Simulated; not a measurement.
## How well the gap of PbF2 (Pnma) can be computed

Wanted: the gap of PbF2 (Pnma) by functionals, hybrids and G0W0, carried to the basis limit, with what remains uncertain.

Main program and level: unnamed code; density functionals, hybrids, G0W0, plane waves, PAW.

The database entry behind the starting cell differs from later determinations by our own check (about 0.2 % short), so it need not match the best structure at ambient conditions.

### 1. Set-up

It takes space group Pnma (No. 62, orthorhombic). Conventional cell: a = 6.427 Å, b = 3.891 Å, c = 7.636 Å, α = 90.00°, β = 90.00°, γ = 90.00°. Pb has 5 F at 2.48 to 2.57 Å nearest. Nearest to F lie 4 Pb at 2.48 to 2.51 Å. Nearest to F lie 1 Pb at 2.57 Å. Farther neighbours and most contacts between anions are not listed.

Structure file:

```cif
data_structure
_symmetry_space_group_name_H-M 'P 1'
_symmetry_Int_Tables_number 1
_cell_length_a 6.4269
_cell_length_b 3.8910
_cell_length_c 7.6357
_cell_angle_alpha 90.000
_cell_angle_beta 90.000
_cell_angle_gamma 90.000
_cell_volume 190.95
loop_
_atom_site_label
_atom_site_type_symbol
_atom_site_fract_x
_atom_site_fract_y
_atom_site_fract_z
_atom_site_occupancy
Pb1 Pb 0.75600 0.75000 0.10300 1
Pb2 Pb 0.24400 0.25000 0.89700 1
Pb3 Pb 0.74400 0.25000 0.60300 1
Pb4 Pb 0.25600 0.75000 0.39700 1
F5 F 0.14200 0.75000 0.08500 1
F6 F 0.85800 0.25000 0.91500 1
F7 F 0.35800 0.25000 0.58500 1
F8 F 0.64200 0.75000 0.41500 1
F9 F 0.55100 0.75000 0.81400 1
F10 F 0.44900 0.25000 0.18600 1
F11 F 0.94900 0.25000 0.31400 1
F12 F 0.05100 0.75000 0.68600 1
```

The cell and positions come from the Crystallography Open Database and are kept as given unless a step says otherwise. Spin-orbit coupling is left out unless a step names it. The default PAW set here is soft_2. Its files were made with PBE.

### 2. PBE bands

The cheap functional maps the bands first; the places of the edges decide which points the dearer methods must see.

This step: DFT, PBE, plane waves, PAW.

input.yaml

```yaml
crystal:
  lattice:
    - [6.42689, 0.0, 0.0]
    - [0.0, 3.89098, 0.0]
    - [0.0, 0.0, 7.63574]
  atoms:
    - { symbol: Pb, position: [0.756, 0.75, 0.103] }
    - { symbol: Pb, position: [0.244, 0.25, 0.897] }
    - { symbol: Pb, position: [0.744, 0.25, 0.603] }
    - { symbol: Pb, position: [0.256, 0.75, 0.397] }
    - { symbol: F, position: [0.142, 0.75, 0.085] }
    - { symbol: F, position: [0.858, 0.25, 0.915] }
    - { symbol: F, position: [0.358, 0.25, 0.585] }
    - { symbol: F, position: [0.642, 0.75, 0.415] }
    - { symbol: F, position: [0.551, 0.75, 0.814] }
    - { symbol: F, position: [0.449, 0.25, 0.186] }
    - { symbol: F, position: [0.949, 0.25, 0.314] }
    - { symbol: F, position: [0.051, 0.75, 0.686] }
kpoints:
  mp_grid: { grid: [4, 6, 4] }
  band_path:
    path:
      - [[0.0, 0.0, 0.0], [0.5, 0.0, 0.0], [0.5, 0.5, 0.0], [0.0, 0.5, 0.0], [0.0, 0.0, 0.0], [0.0, 0.0, 0.5], [0.5, 0.0, 0.5], [0.5, 0.5, 0.5], [0.0, 0.5, 0.5], [0.0, 0.0, 0.5]]
      - [[0.5, 0.0, 0.0], [0.5, 0.0, 0.5]]
      - [[0.0, 0.5, 0.0], [0.0, 0.5, 0.5]]
      - [[0.5, 0.5, 0.0], [0.5, 0.5, 0.5]]
    npoints: 10
hamiltonian:
  xc: pbe
scf:
  occupations: { method: fermi_dirac, width: 0.02 }
  n_extra_bands: 8
output:
  forces: true
  stress: true
  eigenvalues: true
  write_density: true
  write_potential: true
  elf: true
  volumetric_format: npy
```

Started as:

```console
> dft run input.yaml --threads 3 --pin off --max-ram 64512MiB --backend cuda --events-out ev --progress --plain --runs-dir out --devices 1 --max-vram 24GiB  # rebuilt from the run's record
```

Numbers of over 12 decimals in the logs are rounded to 6 here.

The log of the run:

```text
scf.n_extra_bands = 8 over 56 filled bands (N_el = 112.0): the run solves 64 bands
GPUs: using 1 of 1 available (devices: 1).
Engine: dft, x86_64-unknown-linux-gnu
Pseudopotentials: kind: paw
Pseudopotential: Pb, paw, valence charge 14, recommended cutoff 420 eV (normal), Pb.paw
Pseudopotential: F, paw, valence charge 7, recommended cutoff 420 eV (normal), F.paw
Functional definition: PBE
  parameter kappa = 0.804
  parameter beta = 0.066725
  exchange = pbe_x(kappa = kappa, mu = beta*pi^2/3)
  correlation = pbe_c(beta = beta)
device memory: the entry about to start is reckoned to put 4.6 GiB on a device that reports 74.3 GiB free (of which the cap on the GPU budget leaves the run 24.0 GiB)
GPU FFT provider: cuFFT
GPU libraries: cuBLAS 13.8.2, cuFFT 12.4.0, cuSOLVER 12.3.4
Crystal: 12 atoms, lattice volume = 190.946 Å³
Basis set: ecut = 420 eV, 3749 PW (Γ), exchange–correlation on 90×54×108 points (8 copies of the dense FFT grid, shifted against one another)
Bands: 64, of which v1, the nominal top of the filled ones, is band 56 counted from 1 (55 counted from 0)
Symmetry: 8 space group operations
Space group: Pnma (ITA 62), of the structure as read, at distance tolerance 5.8e-5 Å
k-points: 36 of 96
Non-local potential: Pb, projectors of the file, l = 0: 2, l = 1: 2, l = 2: 2, l = 3: 2
Non-local potential: F, projectors of the file, l = 0: 2, l = 1: 2, l = 2: 1
PAW form: soft (Blöchl's): semilocal exchange-correlation on the pseudo side does not see the compensation charge
PAW one-centre angular grid: Pb, 590 points (default); XC on 64 Gauss nodes
PAW one-centre angular grid: F, 110 points (default); XC on 64 Gauss nodes
Initial density: superposition of atomic densities (neutral atoms: chi_scale 0, normalization atom), corrected by the library's trained network
Initial wavefunctions: pseudopotential atomic-orbital guess
GPU buffer pool allocated for 65610 grid points (all kernels)
GPU transforms: local potential and band sums: pruned to the plane-wave sphere, on 45×27×54
Functional: x = pbe(κ = 0.804, μ = 0.219515), c = pbe(β = 0.066725)
SCF iter   1: F=—  HF=-54098.146540 eV  |F-HF|=—  |Δ(HF+E_count)|=         —  Δρ=1.04e-3  dr2=9.57e-4  ethr=1.77e-3  ⟨swp⟩=6.4  Hψ=8852  notcnv=0
preconditioner: auto → Resta (q_TF=auto, 2.496 Å⁻¹)  ε∞=4.4  [insulator: Δε(μ)=4.224 eV  Ē_g=15.473 eV  σ=0.020 eV  W_gap=1.00  n_scr=44 (ndim 8)  ℏωp=28.4 eV  f_vac=0.025  D(μ)=0.00/eV (n_scr^D=0)  ε∞_Penn≈4.4]
SCF iter   2: F=—  HF=-54098.150305 eV  |F-HF|=—  |Δ(HF+E_count)|=   3.76e-3  Δρ=6.16e-4  dr2=3.12e-4  ethr=8.55e-7  ⟨swp⟩=2.4  Hψ=4893  notcnv=0  defer=37
SCF iter   3: F=—  HF=-54098.150825 eV  |F-HF|=—  |Δ(HF+E_count)|=   5.21e-4  Δρ=2.77e-4  dr2=7.57e-5  ethr=2.78e-7  ⟨swp⟩=2.0  Hψ=4038  notcnv=0  defer=37
SCF iter   4: F=—  HF=-54098.151246 eV  |F-HF|=—  |Δ(HF+E_count)|=   4.21e-4  Δρ=7.58e-5  dr2=9.10e-6  ethr=6.76e-8  ⟨swp⟩=2.0  Hψ=3178  notcnv=0  defer=37
SCF iter   5: F=—  HF=-54098.151248 eV  |F-HF|=—  |Δ(HF+E_count)|=   1.80e-6  Δρ=2.09e-5  dr2=7.94e-7  ethr=8.13e-9  ⟨swp⟩=2.0  Hψ=4186  notcnv=0  defer=37
SCF iter   6: F=—  HF=-54098.151248 eV  |F-HF|=—  |Δ(HF+E_count)|=   5.53e-7  Δρ=2.62e-5  dr2=8.30e-7  ethr=7.09e-10  ⟨swp⟩=2.1  Hψ=4191  notcnv=0  defer=37
SCF iter   7: F=-54098.151248 eV  HF=-54098.151248 eV  |F-HF|=6.77e-10  |Δ(HF+E_count)|=   1.55e-7  Δρ=3.32e-6  dr2=1.88e-8  ethr=8.93e-11  ⟨swp⟩=11.9  Hψ=19757  notcnv=0
SCF 1 converged in 7 iterations: F = -54098.151248 eV  dr2 = 1.88e-8
[...]
device memory: the entry about to start is reckoned to put 4.1 GiB on a device that reports 64.3 GiB free (of which the cap on the GPU budget leaves the run 24.0 GiB)
NSCF: frozen V_eff on 124 k-points
SCF converged after 7 iterations
Free energy (F): -54098.151248 eV
Harris-Foulkes:  -54098.151248 eV  (|F-HF|=6.77e-10)
Internal energy: -54098.151248 eV  (E = F + TS)
E sigma→0 (E₀):  -54098.151248 eV
Fermi energy:    8.217137 eV
--- Per-component energies (eV) ---
  E_band       = -384.113706
  E_kinetic    = 2792.598919
  E_local      = -8182.787674  (includes V_loc(G=0)·N_el)
  E_nonlocal   = 1987.894251
  E_hartree    = 3102.810980
  E_xc         = -1526.580006
  E_vxc        = -1352.728728  (∫ρ·V_xc dr)
  E_paw        = -43207.202467  (= ΣΔE_a)
  E_vpaw       = -1834.725779  (= ΣTr[D̂ρ^β])
  E_aug_tail   = 0.016555  (compensation charges beyond the density's cutoff)
  E_ewald      = -9064.901806
  E_smearing   = -0.000000  (= −TS)
  E_closure    = 0.000000  (closes the sum)
  Σ components = -54098.151248   (vs F -54098.151248, Δ=0.00e0)
--- Forces (eV/Å), atoms counted from 1 ---
  atom   1  Pb    -0.14649825     0.00000000    -0.00751425
  atom   2  Pb     0.14649825    -0.00000000     0.00751425
  atom   3  Pb     0.14649825    -0.00000000    -0.00751425
  atom   4  Pb    -0.14649825     0.00000000     0.00751425
  atom   5  F     -0.08539019    -0.00000000    -0.42633948
  atom   6  F      0.08539019     0.00000000     0.42633948
  atom   7  F      0.08539019    -0.00000000    -0.42633948
  atom   8  F     -0.08539019     0.00000000     0.42633948
  atom   9  F     -0.12794731     0.00000000     0.17677094
  atom  10  F      0.12794731    -0.00000000    -0.17677094
  atom  11  F      0.12794731     0.00000000     0.17677094
  atom  12  F     -0.12794731    -0.00000000    -0.17677094
  max |Σ_I F_I| component: 5.55e-17 eV/Å
--- Stress (GPa, compression-positive) ---
        2.100646      -0.000000       0.000000
       -0.000000       1.833335       0.000000
        0.000000       0.000000       1.642599
  P = ⅓ Tr σ = 1.8589 GPa (18.589 kbar)
--- Band table (eV; the first three rows and the last of 36) ---
  k-point 0: bands = [... 52 lower, 4.6721, 5.6379, 5.7998, 6.1098, 10.4247, 11.1861, 12.0947, 12.1099, ... 4 higher]
  k-point 1: bands = [... 52 lower, 4.7211, 5.5661, 5.8341, 5.9834, 10.6050, 11.5069, 11.6741, 12.1897, ... 4 higher]
  k-point 2: bands = [... 52 lower, 5.1440, 5.1440, 5.8903, 5.8903, 11.0717, 11.0717, 12.2902, 12.2902, ... 4 higher]
  k-point 35: bands = [... 52 lower, 5.6326, 5.6326, 5.6326, 5.6326, 10.7036, 10.7036, 10.7036, 10.7036, ... 4 higher]
```

The job ended after 13 s (1 × NVIDIA H100 80GB HBM3 (shared by 3 runs) with 3 threads of AMD EPYC 7R13 (Zen 3), shared host; peak memory 1.1 GiB).

This step gave:

| Property | Result |
| --- | --- |
| pressure | 1.859 GPa |
| filled bands | 56 |
| gap | 4.227 eV |
| valence top at | Γ |
| conduction bottom at | T |
| least direct gap | 4.315 eV |

The gap is indirect, with the least direct gap 0.09 eV higher.

Electronic bands along the path, in eV, zero at the top of the highest nominally filled band:

```tsv
point	band 53	band 54	band 55	band 56	band 57	band 58	band 59	band 60
Γ	-1.44	-0.47	-0.31	0.00	4.32	5.08	5.98	6.00
halfway	-1.30	-0.45	-0.40	-0.06	4.48	4.70	5.03	6.47
X	-0.83	-0.83	-0.22	-0.22	4.43	4.43	5.38	5.38
halfway	-0.77	-0.77	-0.29	-0.29	4.55	4.55	5.44	5.44
S	-0.61	-0.61	-0.61	-0.61	4.64	4.64	4.64	4.64
halfway	-0.87	-0.87	-0.26	-0.26	4.52	4.52	5.04	5.04
Y	-0.94	-0.94	-0.12	-0.12	4.54	4.54	5.40	5.40
halfway	-0.97	-0.68	-0.37	-0.23	4.82	5.67	5.68	5.93
Γ	-1.44	-0.47	-0.31	0.00	4.32	5.08	5.98	6.00
halfway	-1.39	-0.54	-0.28	-0.13	4.50	5.40	5.56	6.08
Z	-0.97	-0.97	-0.22	-0.22	4.96	4.96	6.18	6.18
halfway	-0.81	-0.81	-0.28	-0.28	4.77	4.77	5.51	5.51
U	-0.56	-0.56	-0.44	-0.44	4.77	4.77	4.93	4.93
halfway	-0.57	-0.57	-0.40	-0.40	4.79	4.79	5.10	5.10
R	-0.48	-0.48	-0.48	-0.48	4.59	4.59	4.59	4.59
halfway	-0.54	-0.54	-0.30	-0.30	4.30	4.30	5.22	5.22
T	-0.54	-0.54	-0.20	-0.20	4.23	4.23	5.78	5.78
halfway	-0.62	-0.62	-0.38	-0.38	5.42	5.42	5.51	5.51
Z	-0.97	-0.97	-0.22	-0.22	4.96	4.96	6.18	6.18
jump to X	-0.83	-0.83	-0.22	-0.22	4.43	4.43	5.38	5.38
halfway	-0.73	-0.73	-0.29	-0.29	4.54	4.54	5.22	5.22
U	-0.56	-0.56	-0.44	-0.44	4.77	4.77	4.93	4.93
jump to Y	-0.94	-0.94	-0.12	-0.12	4.54	4.54	5.40	5.40
halfway	-0.75	-0.75	-0.14	-0.14	4.36	4.36	5.60	5.60
T	-0.54	-0.54	-0.20	-0.20	4.23	4.23	5.78	5.78
jump to S	-0.61	-0.61	-0.61	-0.61	4.64	4.64	4.64	4.64
```

ELF in the ac plane at fractional y = 0.250, with atoms of Pb and F within 0.2 Å of it. It is the smooth field of the valence electrons, not physical close to the nuclei.

Ten even steps from '_' (0.01) to '@' (0.80), each cell a mean:
```
::::++--::::++==::______::##@@@@@@@@
--::==..____==++--______--%%@@**%%@@
::::==..____==++--______::##@@@@@@%%
..::++==----++==::________--**%%%%++
__..==++====--..______..::....::::..
____..::....::::..__..==++++==--..__
________::**%%%%++..::++==::--++==::
______::##@@@@@@%%--::==..____==++--
______--%%@@**%%@@--::==..____==++--
______::##@@@@@@%%--::++==::--++==::
..______--##%%%%++....==++++==--....
++::______::--::..____..----::::--++
@@**..______________________..**@@@@
@@%%--________..::..________==@@@@##
@@@@--____..==##%%##==______++@@%%**
@@##::____--%%@@@@@@##::____--%%@@@@
**--______++@@%%##@@@@--____..==##%%
..________==@@@@%%@@%%--________..::
__________..**@@@@@@**..____________
____..----::..--++++::______::----..
....==++++++--....________==##@@%%**
```
Columns run along a (6.4 Å), rows up along c (7.6 Å). Atoms in or near the plane, at fractional coordinates: Pb at (0.24, 0.90), Pb at (0.74, 0.60), F at (0.86, 0.92), F at (0.36, 0.59), F at (0.45, 0.19), F at (0.95, 0.31).

Valence density in the ac plane at fractional y = 0.250, with atoms of Pb and F within 0.2 Å of it. It is the smooth field of the valence electrons, not physical close to the nuclei.

Ten even steps from '_' (0 e/Å³) to '@' (12 e/Å³), each cell a mean:
```
______::--::..______________::++--__
____..==##++::______________==@@##..
____..--**++..______________::++--__
______..::::__________________..____
____________________________________
____________________________________
________________________..::::______
__________::++==..____..==**++::____
__________--@@**..____..==**++::____
__________::==--________::--::..____
____________________________________
____________________________________
________________________________....
--____________________________..==##
==____________________________..++@@
..____________::--..____________..--
____________..**@@==________________
____________..==##--________________
______________....__________________
____________________________________
____________________________________
```
Columns run along a (6.4 Å), rows up along c (7.6 Å). Atoms in or near the plane, at fractional coordinates: Pb at (0.24, 0.90), Pb at (0.74, 0.60), F at (0.86, 0.92), F at (0.36, 0.59), F at (0.45, 0.19), F at (0.95, 0.31).

### 3. LDA

Another semilocal functional, at almost no cost, to see the spread among them.

This step: DFT, LDA, plane waves, PAW.

input.yaml, as its differences from that of step 2:

```diff
@@ -22,11 +22,15 @@
     path:
-      - [[0.0, 0.0, 0.0], [0.5, 0.0, 0.0], [0.5, 0.5, 0.0], [0.0, 0.5, 0.0], [0.0, 0.0, 0.0], [0.0, 0.0, 0.5], [0.5, 0.0, 0.5], [0.5, 0.5, 0.5], [0.0, 0.5, 0.5], [0.0, 0.0, 0.5]]
-      - [[0.5, 0.0, 0.0], [0.5, 0.0, 0.5]]
-      - [[0.0, 0.5, 0.0], [0.0, 0.5, 0.5]]
-      - [[0.5, 0.5, 0.0], [0.5, 0.5, 0.5]]
-    npoints: 10
+      - [0.0, 0.0, 0.0]
+      - [0.5, 0.0, 0.0]
+      - [0.5, 0.5, 0.0]
+      - [0.0, 0.5, 0.0]
+      - [0.0, 0.0, 0.5]
+      - [0.5, 0.0, 0.5]
+      - [0.5, 0.5, 0.5]
+      - [0.0, 0.5, 0.5]
+    npoints: 1
 hamiltonian:
-  xc: pbe
+  xc: lda
 scf:
-  occupations: { method: fermi_dirac, width: 0.02 }
+  occupations: { method: fixed }
   n_extra_bands: 8
@@ -36,5 +40 @@
   eigenvalues: true
-  write_density: true
-  write_potential: true
-  elf: true
-  volumetric_format: npy
```

The log of the run:

```text
[...]
GPUs: using 1 of 1 available (devices: 1).
[...]
GPU FFT provider: cuFFT
GPU libraries: cuBLAS 13.8.2, cuFFT 12.4.0, cuSOLVER 12.3.4
Crystal: 12 atoms, lattice volume = 190.946 Å³
Basis set: ecut = 420 eV, 3749 PW (Γ)
Bands: 64, of which v1, the nominal top of the filled ones, is band 56 counted from 1 (55 counted from 0)
Symmetry: 8 space group operations
[...]
k-point 0: bands = [... 52 lower, 4.2112, 5.1537, 5.3244, 5.6380, 9.8075, 10.5422, 11.4667, 11.4779, ... 4 higher]
  k-point 1: bands = [... 52 lower, 4.2590, 5.0916, 5.3582, 5.5054, 9.9881, 10.8620, 11.0524, 11.5536, ... 4 higher]
  k-point 2: bands = [... 52 lower, 4.6776, 4.6776, 5.4109, 5.4109, 10.4534, 10.4534, 11.6390, 11.6390, ... 4 higher]
  k-point 35: bands = [... 52 lower, 5.1556, 5.1556, 5.1556, 5.1556, 10.0859, 10.0859, 10.0859, 10.0859, ... 4 higher]
[key lines of the parts left out:]
SCF converged after 8 iterations
Free energy (F): -52764.454769 eV
Fermi energy:    5.637996 eV
P = ⅓ Tr σ = -6.2540 GPa (-62.540 kbar)
```

Elapsed: 4.2 s, on 1 × NVIDIA H100 80GB HBM3 (shared by 3 runs) with 3 threads; peak memory 1 GiB.

Numbers from this step:

| Item | Value |
| --- | --- |
| pressure | -6.254 GPa |
| gap | 4.074 eV |
| valence top at | Γ |
| conduction bottom at | T |
| least direct gap | 4.170 eV |

The gap stands −0.15 eV against PBE.

### 4. PBE+SOC

Spin-orbit coupling can split or shift the edges; a non-collinear run measures by how much.

This step: DFT, PBE with spin-orbit coupling, plane waves, PAW.

input.yaml, as its differences from that of step 3:

```diff
@@ -32,6 +32,9 @@
 hamiltonian:
-  xc: lda
+  xc: pbe
 scf:
   occupations: { method: fixed }
-  n_extra_bands: 8
+  n_extra_bands: 16
+magnetization:
+  noncollinear: true
+  spin_orbit: true
 output:
```

The log of the run:

```text
[...]
GPUs: using 1 of 1 available (devices: 1).
[...]
non-collinear run that drives no moment, with spin-orbit: no starting moment large enough to seed its density (crystal.atoms[].spin), no starting occupations that ask for one, no magnetisation constraint and no magnetic field, so the semilocal B_xc is pinned to zero
[...]
k-point 1: bands = [... 108 lower, 5.8162, 5.8162, 5.9636, 5.9636, 10.1658, 10.1658, 10.6204, 10.6204, ... 12 higher]
  k-point 2: bands = [... 108 lower, 5.8727, 5.8727, 5.8727, 5.8727, 10.5032, 10.5032, 10.5032, 10.5032, ... 12 higher]
  k-point 35: bands = [... 108 lower, 5.6141, 5.6141, 5.6141, 5.6141, 10.2387, 10.2387, 10.2387, 10.2387, ... 12 higher]
[key lines of the parts left out:]
SCF converged after 9 iterations
Magnetization: |M| = 0.0000 μB,  M = (+0.0000, +0.0000, +0.0000) μB
Free energy (F): -54251.476352 eV
Fermi energy:    6.089126 eV
P = ⅓ Tr σ = 1.7254 GPa (17.254 kbar)
```

Run time: 11 s. Hardware: 1 × NVIDIA H100 80GB HBM3 (shared by 3 runs) with 3 threads; peak memory 1.2 GiB.

This step gave:

| Item | Value |
| --- | --- |
| pressure | 1.725 GPa |
| gap | 3.818 eV |
| valence top at | Γ |
| conduction bottom at | T |
| least direct gap | 3.926 eV |

The gap stands −0.41 eV against PBE.

### 5. r2SCAN

r2SCAN sits between gradient functionals and hybrids in what it does to gaps, at little more than semilocal cost.

This step: DFT, r2SCAN, plane waves, PAW.

input.yaml, as its differences from that of step 4:

```diff
@@ -32,9 +32,6 @@
 hamiltonian:
-  xc: pbe
+  xc: r2scan
 scf:
   occupations: { method: fixed }
-  n_extra_bands: 16
-magnetization:
-  noncollinear: true
-  spin_orbit: true
+  n_extra_bands: 8
 output:
```

The log of the run:

```text
[...]
GPUs: using 1 of 1 available (devices: 1).
[...]
GPU FFT provider: cuFFT
GPU libraries: cuBLAS 13.8.2, cuFFT 12.4.0, cuSOLVER 12.3.4
Crystal: 12 atoms, lattice volume = 190.946 Å³
Basis set: ecut = 500 eV, 4831 PW (Γ), exchange–correlation on 192×120×240 points (64 copies of the dense FFT grid, shifted against one another)
[...]
k-point 0: bands = [... 52 lower, 4.1270, 5.2240, 5.3831, 5.7080, 10.4618, 11.3034, 12.2022, 12.2351, ... 4 higher]
  k-point 1: bands = [... 52 lower, 4.1894, 5.1348, 5.4206, 5.5846, 10.6457, 11.6301, 11.7536, 12.3192, ... 4 higher]
  k-point 2: bands = [... 52 lower, 4.6756, 4.6756, 5.4858, 5.4858, 11.1262, 11.1262, 12.4328, 12.4328, ... 4 higher]
  k-point 35: bands = [... 52 lower, 5.2168, 5.2168, 5.2168, 5.2168, 10.7692, 10.7692, 10.7692, 10.7692, ... 4 higher]
[key lines of the parts left out:]
SCF converged after 8 iterations
Free energy (F): -54168.601000 eV
Fermi energy:    5.708008 eV
P = ⅓ Tr σ = -1.6371 GPa (-16.371 kbar)
```

Run time: 7.8 s. Hardware: 1 × NVIDIA H100 80GB HBM3 (shared by 3 runs) with 3 threads; peak memory 1.2 GiB; 9.1 s of CPU time.

Numbers from this step:

```yaml
pressure: -1.637 GPa
gap: 4.705 eV
valence_top_at: Γ
conduction_bottom_at: T
least_direct_gap: 4.754 eV
```

The gap stands +0.48 eV against PBE.

(Part 1 of 3 ends here.)

[Paths, hosts, dates, memory and timing lines, banners, echoed tables and standing remarks are left out of the program output.]

[Logs are printed without paths, hosts, clocks, repeated set-up lines and the standing remarks that a program may print on its own settings, such as how far it seeks lower states.]

[Runs of the session that timed out or met a known fault of the program may be left out.]

[Cells called generated may have been cut or substituted from an entry of the Crystallography Open Database or the Materials Project.]

[Hosts, paths, dates, database ids (printed as entryN), source tags and the programs' standing remarks are cut or masked in the printed files.]
